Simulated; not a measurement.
# Angle-resolved view of bilayer NbS2Br2

Aim: the bands that angle-resolved photoemission would see on bilayer NbS2Br2, and the vacuum level.

Program: an electronic-structure code. Level of theory: DFT, LDA, plane-wave PAW, default files, scalar-relativistic, in the first sound run; inputs show where later runs differ. Results are calculated unless marked as measured.

## Step 1: Set-up

The cell holds 20 atoms: 8 S, 8 Br and 4 Nb. Cell: a = 6.624 Å, b = 6.624 Å, c = 25.815 Å, α = 90.0°, β = 90.0°, γ = 119.6°. It derives from NbS2Br2. How the cell was made: sheets cut from a layered crystal; 2 sheets. Regions: L1, 1 atom (1 S); L2, 2 atoms (2 Br); L3, 1 atom (1 S); mid, 2 atoms (2 S); rest, 14 atoms (4 Nb, 4 S and 6 Br). Vacuum lies along c.

## Step 2: Layer-resolved bands, DOS and potential

This is the main run. States are solved along the surface zone's path and weighed by where they lie along the normal, since photoemission sees the top layers.

Contents of input.yaml:

```yaml
crystal:
  lattice:
    - [6.6243185221, 1.0e-10, 0.0]
    - [-3.271995555, 5.7598299429, 0.0]
    - [0.0, 0.0, 25.8150256442]
  atoms:
    - { symbol: S, position: [0.3159605247, 0.3159605247, 0.6902645777] }
    - { symbol: Br, position: [0.1849010368, 0.7785265834, 0.6702808677] }
    - { symbol: Br, position: [0.7785265834, 0.1849010368, 0.6702808677] }
    - { symbol: S, position: [0.5662955561, 0.5662955561, 0.6465234975] }
    - { symbol: Nb, position: [0.4217230051, 0.169664788, 0.6133027872] }
    - { symbol: Nb, position: [0.169664788, 0.4217230051, 0.6133027872] }
    - { symbol: S, position: [0.0254655869, 0.0254655869, 0.5790627163] }
    - { symbol: Br, position: [0.4072630925, 0.8161789937, 0.557296647] }
    - { symbol: Br, position: [0.8161789937, 0.4072630925, 0.557296647] }
    - { symbol: S, position: [0.2775752653, 0.2775752653, 0.5360739772] }
    - { symbol: S, position: [0.646327527, 0.646327527, 0.4639260228] }
    - { symbol: Br, position: [0.5166396998, 0.1077237986, 0.442703353] }
    - { symbol: Br, position: [0.1077237986, 0.5166396998, 0.442703353] }
    - { symbol: S, position: [0.8984372054, 0.8984372054, 0.4209372837] }
    - { symbol: Nb, position: [0.7542380043, 0.5021797872, 0.3866972128] }
    - { symbol: Nb, position: [0.5021797872, 0.7542380043, 0.3866972128] }
    - { symbol: S, position: [0.3576072362, 0.3576072362, 0.3534765025] }
    - { symbol: Br, position: [0.7390017555, 0.1453762089, 0.3297191323] }
    - { symbol: Br, position: [0.1453762089, 0.7390017555, 0.3297191323] }
    - { symbol: S, position: [0.6079422676, 0.6079422676, 0.3097354223] }
kpoints:
  mp_grid: { grid: [6, 6, 1] }
scf:
  occupations: { method: fermi_dirac, width: 0.02 }
  n_extra_bands: 26
hamiltonian:
  xc: lda
  pseudopotentials: { kind: paw }
output:
  forces: true
  write_potential: true
  volumetric_format: []
  dos:
    projected:
      site_lists:
        layer_1: [0]
        layer_2: [1, 2]
        layer_3: [3]
        middle: [9, 10]
        other_layers: [4, 5, 6, 7, 8, 11, 12, 13, 14, 15, 16, 17, 18, 19]
    de: 0.05
    e_range: [-30, 12]
    method: { smearing: { sigma: 0.12, scheme: gaussian } }
  eigenstates:
    kpoints:
      - [0.5, 0.0, 0.0]
      - [0.45, 0.0, 0.0]
      - [0.4, 0.0, 0.0]
      - [0.35, 0.0, 0.0]
      - [0.3, 0.0, 0.0]
      - [0.25, 0.0, 0.0]
      # [... 28 more points ...]
      - [0.0625, 0.0625, 0.0]
      - [0.03125, 0.03125, 0.0]
    e_range: [-8.0, 6.0]
    unfold:
      supercell_matrix: [[1, 0, 0], [0, 1, 0], [0, 0, 1]]
      layers:
        axis: 3
        edges: [0.154787, 0.403817, 0.405917, 0.594083, 0.596182, 0.845211]
```

Started as:

```bash
> dft run input.yaml --threads 8 --pin off --max-ram 20480MiB --backend cpu --events-out ev --progress --plain --runs-dir out
```

Numbers of over 12 decimals in the logs are rounded to 6 here.

Output:

```text
scf.n_extra_bands = 26 over 78 filled bands (N_el = 156.0): the run solves 104 bands
Engine: dft, aarch64-unknown-linux-gnu
Pseudopotentials: kind: paw
Pseudopotential: S, paw, valence charge 6, recommended cutoff 420 eV (normal), S.paw
Pseudopotential: Br, paw, valence charge 7, recommended cutoff 420 eV (normal), Br.paw
Pseudopotential: Nb, paw, valence charge 13, recommended cutoff 420 eV (normal), Nb.paw
Functional definition: SPW92
  exchange = slater_x
  correlation = pw_c
Crystal: 20 atoms, lattice volume = 984.971 Å³
Basis set: ecut = 420 eV, 19175 PW (Γ)
Bands: 104, of which v1, the nominal top of the filled ones, is band 78 counted from 1 (77 counted from 0)
Symmetry: 4 space group operations
Space group: C2/m (ITA 12), of the structure as read, at distance tolerance 9.9e-5 Å
k-points: 13 of 36
Non-local potential: S, projectors of the file, l = 0: 2, l = 1: 2, l = 2: 2
Non-local potential: Br, projectors of the file, l = 0: 2, l = 1: 2, l = 2: 2
Non-local potential: Nb, projectors of the file, l = 0: 3, l = 1: 2, l = 2: 2, l = 3: 1
PAW form: soft (Blöchl's): semilocal exchange-correlation on the pseudo side does not see the compensation charge
PAW frozen core: S, regenerated for the run's functional, and the local potential with it (the file was generated under x = pbe(κ = 0.804, μ = 0.219515), c = pbe(β = 0.066725))
PAW frozen core: Br, regenerated for the run's functional, and the local potential with it (the file was generated under x = pbe(κ = 0.804, μ = 0.219515), c = pbe(β = 0.066725))
PAW frozen core: Nb, regenerated for the run's functional, and the local potential with it (the file was generated under x = pbe(κ = 0.804, μ = 0.219515), c = pbe(β = 0.066725))
PAW one-centre angular grid: S, 110 points (default); XC on 64 Gauss nodes
PAW one-centre angular grid: Br, 110 points (default); XC on 64 Gauss nodes
PAW one-centre angular grid: Nb, 590 points (default); XC on 64 Gauss nodes
Initial density: superposition of atomic densities (neutral atoms: chi_scale 0, normalization atom), corrected by the library's trained network
Initial wavefunctions: pseudopotential atomic-orbital guess
Functional: x = slater, c = lda
SCF iter   1: F=—  HF=-46294.943698 eV  |F-HF|=—  |Δ(HF+E_count)|=         —  Δρ=4.56e-3  dr2=1.55e-1  ethr=1.77e-3  ⟨swp⟩=7.7  Hψ=6739  notcnv=0  defer=48
preconditioner: auto → Resta (q_TF=auto, 2.007 Å⁻¹)  ε∞=3.0  [insulator: Δε(μ)=1.209 eV  Ē_g=9.299 eV  σ=0.020 eV  W_gap=1.00  n_scr=124 (ndim 8)  ℏωp=13.2 eV  f_vac=0.522  D(μ)=0.00/eV (n_scr^D=0)  ε∞_Penn≈3.0  vacuum switching on, ρ_ref=6.3e-3 e/Å³]
SCF iter   2: F=—  HF=-46294.922995 eV  |F-HF|=—  |Δ(HF+E_count)|=   2.07e-2  Δρ=2.38e-3  dr2=3.19e-2  ethr=9.92e-5  ⟨swp⟩=2.6  Hψ=2250  notcnv=0  defer=260
SCF iter   3: F=—  HF=-46294.923073 eV  |F-HF|=—  |Δ(HF+E_count)|=   7.82e-5  Δρ=1.20e-3  dr2=1.36e-2  ethr=2.05e-5  ⟨swp⟩=2.0  Hψ=1756  notcnv=0  defer=260
SCF iter   4: F=—  HF=-46294.922932 eV  |F-HF|=—  |Δ(HF+E_count)|=   1.42e-4  Δρ=2.92e-4  dr2=1.80e-3  ethr=8.69e-6  ⟨swp⟩=2.0  Hψ=1757  notcnv=0  defer=260
SCF iter   5: F=—  HF=-46294.922711 eV  |F-HF|=—  |Δ(HF+E_count)|=   2.21e-4  Δρ=8.52e-5  dr2=1.33e-4  ethr=1.15e-6  ⟨swp⟩=2.0  Hψ=1831  notcnv=0  defer=260
SCF iter   6: F=—  HF=-46294.922712 eV  |F-HF|=—  |Δ(HF+E_count)|=   4.44e-7  Δρ=4.02e-5  dr2=3.81e-5  ethr=8.50e-8  ⟨swp⟩=2.6  Hψ=1859  notcnv=0  defer=260
SCF iter   7: F=—  HF=-46294.922383 eV  |F-HF|=—  |Δ(HF+E_count)|=   3.28e-4  Δρ=1.63e-5  dr2=3.99e-6  ethr=2.44e-8  ⟨swp⟩=2.4  Hψ=1748  notcnv=0  defer=260
SCF iter   8: F=—  HF=-46294.922385 eV  |F-HF|=—  |Δ(HF+E_count)|=   1.31e-6  Δρ=4.81e-6  dr2=4.77e-7  ethr=2.55e-9  ⟨swp⟩=2.0  Hψ=1690  notcnv=0  defer=260
SCF iter   9: F=-46294.922385 eV  HF=-46294.922385 eV  |F-HF|=4.99e-9  |Δ(HF+E_count)|=   2.19e-7  Δρ=1.31e-6  dr2=3.98e-8  ethr=6.41e-11  ⟨swp⟩=24.5  Hψ=13228  notcnv=0
SCF 1 converged in 9 iterations: F = -46294.922385 eV  dr2 = 3.98e-8
  greatest PAW one-centre occupation: 0.997 electrons in one spin orbital (limit 2), on the Nb atom at site 15 (counted from 0), in its partial waves of l = 0
NSCF: frozen V_eff on 36 k-points
WARN: The output density's exchange-correlation potential varies sharply where the density is thin. Do not read a vacuum level from v_tot or v_xc, or from such a field of the output density. On a cell that repeats whose density bears no net charge and no dipole along the vacuum's axis use v_es (v_loc + v_h of the components); under efield.dipole_correction with no amplitude use v_es + v_field, which holds any externa [...]
SCF converged after 9 iterations
Free energy (F): -46294.922385 eV
Harris-Foulkes:  -46294.922385 eV  (|F-HF|=4.99e-9)
Internal energy: -46294.922385 eV  (E = F + TS)
E sigma→0 (E₀):  -46294.922385 eV
Fermi energy:    0.796161 eV
--- Per-component energies (eV) ---
  E_band       = -1922.043446
  E_kinetic    = 3511.366641
  E_local      = -89266.932990  (includes V_loc(G=0)·N_el)
  E_nonlocal   = 1308.513320
  E_hartree    = 42750.305362
  E_xc         = -3558.164594
  E_vxc        = -2392.140518  (∫ρ·V_xc dr)
  E_paw        = -33696.072569  (= ΣΔE_a)
  E_vpaw       = -583.419275  (= ΣTr[D̂ρ^β])
  E_aug_tail   = 0.000025  (compensation charges beyond the density's cutoff)
  E_ewald      = 32651.481973
  E_core_change = 4.580448  (= ΣΔE_core)
  E_smearing   = -0.000000  (= −TS)
  E_closure    = -0.000000  (closes the sum)
  Σ components = -46294.922385   (vs F -46294.922385, Δ=0.00e0)
--- Forces (eV/Å), atoms counted from 1 ---
  atom   1  S      0.00059420     0.00102093     0.09096980
  atom   2  Br     0.01244882     0.00331378     0.08939325
  atom   3  Br    -0.00326761     0.01246102     0.08939325
  atom   4  S     -0.01120605    -0.01925379     0.07335828
  atom   5  Nb    -0.01006603     0.00089116     0.08362769
  atom   6  Nb     0.00574685    -0.00831222     0.08362769
  atom   7  S      0.01210205     0.02079328     0.02601458
  atom   8  Br    -0.01422096    -0.00047479     0.02227222
  atom   9  Br     0.00661143    -0.01259961     0.02227222
  atom  10  S     -0.00055782    -0.00095843     0.01832822
  atom  11  S      0.00055782     0.00095843    -0.01832822
  atom  12  Br     0.01422096     0.00047479    -0.02227222
  atom  13  Br    -0.00661143     0.01259961    -0.02227222
  atom  14  S     -0.01210205    -0.02079328    -0.02601458
  atom  15  Nb    -0.00574685     0.00831222    -0.08362769
  atom  16  Nb     0.01006603    -0.00089116    -0.08362769
  atom  17  S      0.01120605     0.01925379    -0.07335828
  atom  18  Br    -0.01244882    -0.00331378    -0.08939325
  atom  19  Br     0.00326761    -0.01246102    -0.08939325
  atom  20  S     -0.00059420    -0.00102093    -0.09096980
  max |Σ_I F_I| component: 6.94e-17 eV/Å
--- Band table (eV; the first three rows and the last of 13) ---
  k-point 0: bands = [... 74 lower, -1.0861, -1.0123, -0.1485, -0.0450, 1.7396, 1.9194, 2.0854, 2.1198, ... 22 higher]
  k-point 1: bands = [... 74 lower, -0.9025, -0.8589, -0.1333, -0.0158, 1.6838, 1.8303, 2.0208, 2.1347, ... 22 higher]
  k-point 2: bands = [... 74 lower, -0.8725, -0.8429, -0.0811, 0.0543, 1.6040, 1.8198, 2.0036, 2.0671, ... 22 higher]
  k-point 12: bands = [... 74 lower, -0.9864, -0.8808, -0.0998, 0.1699, 1.3919, 1.5100, 2.0048, 2.1420, ... 22 higher]
```

Wall time 61 s (8 threads of Arm Neoverse V1, shared host); peak memory 5.2 GiB; 8 min of CPU time.

The column dr2 measures how far the density is from self-consistency, as an energy; F and HF (Harris–Foulkes) agree once it is small.

This step gave:

| Quantity | Value |
| --- | --- |
| free energy | -46294.9224 eV |
| Fermi energy | 0.7962 eV |
| symmetry operations | 4 |
| gap on the k-mesh | 1.222 eV |
| zero of energy | valence-band maximum |
| share of occupied states in no projected shell | 0.0096 of the occupied states in the window |
| ionisation potential, upper face | 5.606 eV |
| upper vacuum level less the lowest empty level (Kohn–Sham affinity) | 4.384 eV |
| ionisation potential, lower face | 5.606 eV |

A(k,E), total over k along the path and E. Zero: valence-band maximum.

Ten even steps from '_' (0.4 eV⁻¹) to '@' (12.4 eV⁻¹), each cell a mean:
```
..........................::::::::::::::::..................
========================++++====================------======
****####%%%%@@@@%%%%%%##**++++======++++**######%%%%@@@@@@@@
****########%%%%%%%%%%%%%%%%%%%%%%%%##**++++++**########%%%%
******++++++++++++++++++++++++**************##**======++++++
--------------::::::--------::::::::--======----====----::::
____________________________........________________________
____________________________________________________________
::::::::..............::::::::::::::::::::::................
____..................________..............::::::::::......
++++++++++++++++++++++++++====----==========------====++++++
++++++****####%%%%%%%%%%%%%%@@@@@@@@%%****++++++++++**####%%
######%%%%%%%%%%%%%%%%%%%%%%##******##%%%%########%%%%@@%%%%
********++++++++++++++++====++**********##%%########**++++++
##**********++====++++++++++++======++++**##%%####****++++==
@@%%%%**++++++++++++==++******######****++++**####++++++++++
++++**######**++++++******################********####****++
++++++++++**##%%%%%%%%####************++++++========++**##%%
========================++++************++++++++++++++++====
++++++++====----------------------------====++++++++==------
......::::::--------::::::::::....................::::------
____________________________________________________________
```
Columns: k along the path (Å⁻¹) from 0 to 2.04 (not evenly spaced); rows upwards: E (eV) from -7.07 to 4.36.

A(k,E), top over k along the path and E. Zero: valence-band maximum.

Ten even steps from '0' (0.09 eV⁻¹) to '9' (4.03 eV⁻¹), each cell a mean:
```
111111111111122222222111111111
544444444445554444444444334444
667889999987665555566778899999
777788888899888888876556788888
776655555555566666666776544555
333333222233332222344433443322
000000000000001111100000000000
000000000000000000000000000000
222221111122222222222222111111
001111111110000111111122222111
444444444444433333333332333444
555556677777778998765544445677
777788777777776555677666678877
556554555554444555556777765555
665665444455444444455677665544
777544444444555666655556654444
455666555556666666666655666655
444445666776655555555544334566
444444444444555555555444555544
444433322232223333333344443322
011112222221111111111111111222
000000000000000000000000000000
```
Columns: k along the path (Å⁻¹) from 0 to 2.04 (not evenly spaced); rows upwards: E (eV) from -7.07 to 4.36.

A(k,E), middle over k along the path and E. Zero: valence-band maximum.

Values in eV⁻¹, 12 rows by 16 columns, each cell a mean:
```
1.25 1.20 1.21 1.20 1.20 1.31 1.46 1.57 1.59 1.56 1.33 1.10 1.01 0.98 1.14 1.19
2.50 2.75 3.08 3.31 3.30 3.14 2.71 2.33 2.14 2.21 2.42 2.58 2.73 3.10 3.33 3.33
2.39 2.16 2.01 2.09 2.16 2.11 2.12 2.22 2.29 2.25 2.26 2.39 2.23 2.01 2.01 2.14
0.48 0.57 0.56 0.43 0.38 0.46 0.65 0.74 0.74 0.74 0.64 0.50 0.58 0.58 0.47 0.39
0.66 0.65 0.64 0.62 0.61 0.64 0.66 0.65 0.63 0.63 0.63 0.63 0.62 0.60 0.59 0.60
1.76 1.79 1.89 2.00 2.05 2.02 1.90 1.66 1.51 1.54 1.62 1.70 1.75 1.88 1.97 2.04
3.50 3.63 3.98 4.29 4.36 4.27 4.28 4.27 4.12 4.06 3.80 3.34 3.38 3.62 4.09 4.36
3.37 3.28 3.09 2.91 2.83 2.70 2.63 2.81 3.04 3.09 3.49 4.15 3.85 3.48 3.14 2.87
4.22 3.95 3.17 2.62 2.53 2.76 3.02 3.35 3.71 3.67 3.50 3.45 3.80 3.58 2.77 2.53
2.55 2.79 3.39 3.84 3.96 3.87 3.80 3.79 3.65 3.59 3.28 2.93 2.69 2.91 3.62 3.94
2.77 2.60 2.36 2.04 1.87 2.10 2.17 2.08 2.05 2.11 2.36 2.54 2.68 2.64 2.18 1.88
0.60 0.68 0.83 1.02 1.11 0.98 0.90 0.79 0.72 0.72 0.72 0.69 0.61 0.66 0.96 1.11
```
Columns: k along the path (Å⁻¹) from 0 to 2.04 (not evenly spaced); rows upwards: E (eV) from -7.07 to 4.36.

Peaks of A(k,E) at the labelled points: for each region the eleven nearest the zero at most, each over 6 % of that point's highest, and the highest may be left out; weight and spread sum the levels within three half widths or 0.3 eV, so near peaks share levels. Peaks of the spectral function, the first 40 of 132 rows:

| point | weight on | E (eV) | A (1/eV) | weight near the peak | rms spread of levels (eV) |
| --- | --- | --- | --- | --- | --- |
| S | total | -2.51 | 10.44 | 4 | 0.099 |
| S | total | -2.19 | 10.55 | 6 | 0.163 |
| S | total | -1.91 | 11.21 | 6 | 0.146 |
| S | total | -1.59 | 8.842 | 4 | 0.182 |
| S | total | -1.15 | 8.902 | 4 | 0.097 |
| S | total | -0.19 | 4.869 | 2 | 0.067 |
| S | total | -0.11 | 4.847 | 2 | 0.067 |
| S | total | 1.63 | 7.632 | 5 | 0.138 |
| S | total | 1.89 | 11.11 | 5 | 0.164 |
| S | total | 2.33 | 9.779 | 5 | 0.133 |
| S | total | 2.81 | 11.24 | 6 | 0.179 |
| S | top | -2.51 | 2.983 | 1.148 | 0.1 |
| S | top | -2.19 | 3.267 | 1.869 | 0.164 |
| S | top | -1.91 | 3.245 | 1.75 | 0.142 |
| S | top | -1.59 | 2.579 | 1.057 | 0.171 |
| S | top | -1.15 | 2.508 | 1.087 | 0.094 |
| S | top | -0.19 | 1.662 | 0.689 | 0.067 |
| S | top | -0.11 | 1.648 | 0.689 | 0.067 |
| S | top | 1.65 | 2.208 | 1.578 | 0.13 |
| S | top | 1.89 | 3.846 | 1.778 | 0.166 |
| S | top | 2.33 | 3.525 | 1.771 | 0.127 |
| S | top | 2.81 | 3.842 | 1.988 | 0.173 |
| S | middle | -2.51 | 4.387 | 1.674 | 0.096 |
| S | middle | -2.19 | 3.938 | 2.22 | 0.162 |
| S | middle | -1.89 | 4.633 | 2.14 | 0.135 |
| S | middle | -1.59 | 3.6 | 1.849 | 0.195 |
| S | middle | -1.17 | 3.815 | 1.779 | 0.1 |
| S | middle | -0.19 | 1.467 | 0.589 | 0.067 |
| S | middle | -0.11 | 1.472 | 0.589 | 0.067 |
| S | middle | 1.61 | 3.147 | 1.511 | 0.138 |
| S | middle | 1.89 | 3.184 | 1.339 | 0.156 |
| S | middle | 2.35 | 2.566 | 1.376 | 0.14 |
| S | middle | 2.53 | 2.512 | 1.752 | 0.205 |
| Γ | total | -2.83 | 11.34 | 5 | 0.109 |
| Γ | total | -2.09 | 12.6 | 7 | 0.152 |
| Γ | total | -1.79 | 11.75 | 7 | 0.183 |
| Γ | total | -1.27 | 13.77 | 6 | 0.105 |
| Γ | total | -0.27 | 5.471 | 2 | 0.052 |
| Γ | total | 1.59 | 5.012 | 2 | 0.09 |
| Γ | total | 1.93 | 8.613 | 4 | 0.14 |

The DOS has structure finer than the step of the table below, so its rows give means over 1 eV, whole bins alone (the curve runs from -18.0 to 5.25 eV). Peaks (eV: height): total -14.6: 25.5, -2.1: 25.8, 2.8: 24.2, 3.1: 23.5; Br 4p -3.4: 11.9, -2.8: 9.59, -2.1: 18.0, 3.1: 2.97; S 3p -5.4: 8.57, -4.5: 11.4, -1.1: 6.77, 3.1: 6.06; Nb 4d -2.8: 3.16, -0.2: 7.29, 1.9: 10.8, 2.8: 15.2; S 3s -15.7: 11.7, -11.0: 12.8.

* holds the states left over by the projection beside any projected weight of its own. DOS against E, zero at the valence-band maximum; means over each step; 7 of 8 lines; values in states/eV/cell:

| E (eV) | total | Br 4p | S 3p | Nb 4d | S 3s | Nb 5p* | Nb 5s |
| --- | --- | --- | --- | --- | --- | --- | --- |
| -17 | 6.9e-4 | 0 | 4.6e-5 | 0 | 3.4e-4 | 4.2e-6 | 1.8e-4 |
| -16 | 7.86 | 0.0303 | 0.899 | 0.401 | 5.20 | 0.102 | 0.783 |
| -15 | 14.7 | 0.0926 | 0.249 | 0.631 | 0.656 | 0.0519 | 0.416 |
| -14 | 1.47 | 0.00329 | 0.00839 | 0.0996 | 0.00279 | 0.00143 | 0.00107 |
| -13 | 0 | 0 | 0 | 0 | 0 | 0 | 0 |
| -12 | 0.352 | 0.00553 | 0.0424 | 0.0313 | 0.266 | 0.00176 | 4.0e-5 |
| -11 | 7.65 | 0.0725 | 0.722 | 0.717 | 6.07 | 0.0333 | 6.5e-4 |
| -10 | 4.3e-4 | 0 | 3.0e-5 | 4.3e-5 | 3.5e-4 | 0 | 0 |
| -9 | 0 | 0 | 0 | 0 | 0 | 0 | 0 |
| -8 | 0 | 0 | 0 | 0 | 0 | 0 | 0 |
| -7 | 0.182 | 0.0324 | 0.108 | 0.0166 | 0.0103 | 0.00267 | 0.0100 |
| -6 | 10.1 | 2.00 | 5.60 | 1.02 | 0.454 | 0.179 | 0.656 |
| -5 | 14.5 | 3.80 | 7.68 | 1.84 | 0.590 | 0.299 | 0.190 |
| -4 | 17.8 | 9.36 | 4.83 | 2.76 | 0.324 | 0.278 | 0.0962 |
| -3 | 15.9 | 8.28 | 4.36 | 2.56 | 0.309 | 0.236 | 0.0947 |
| -2 | 20.4 | 13.3 | 4.09 | 2.50 | 0.150 | 0.226 | 0.0448 |
| -1 | 9.23 | 4.35 | 3.44 | 1.23 | 0.0383 | 0.119 | 0.0145 |
| 0 | 3.96 | 0.710 | 0.493 | 2.62 | 0.0122 | 0.113 | 0.00728 |
| 1 | 1.75 | 0.104 | 0.784 | 0.682 | 0.0368 | 0.0973 | 0.00369 |
| 2 | 14.9 | 1.52 | 4.46 | 7.61 | 0.150 | 0.743 | 0.0334 |
| 3 | 19.4 | 2.37 | 4.67 | 10.8 | 0.292 | 1.04 | 0.0732 |
| 4 | 7.03 | 0.537 | 2.71 | 2.44 | 0.615 | 0.627 | 0.0627 |

[end of part 1 of 3]

[Logs are printed without paths, hosts, clocks, repeated set-up lines and the standing remarks that a program may print on its own settings, such as how far it seeks lower states.]

[Hosts, paths, dates, database ids (printed as entryN), source tags and the programs' standing remarks are cut or masked in the printed files.]

[Maps of the electrostatic potential energy from the program leave out the sawtooth potential of an applied field or a dipole correction, so their vacuum need not be flat; work functions include it.]
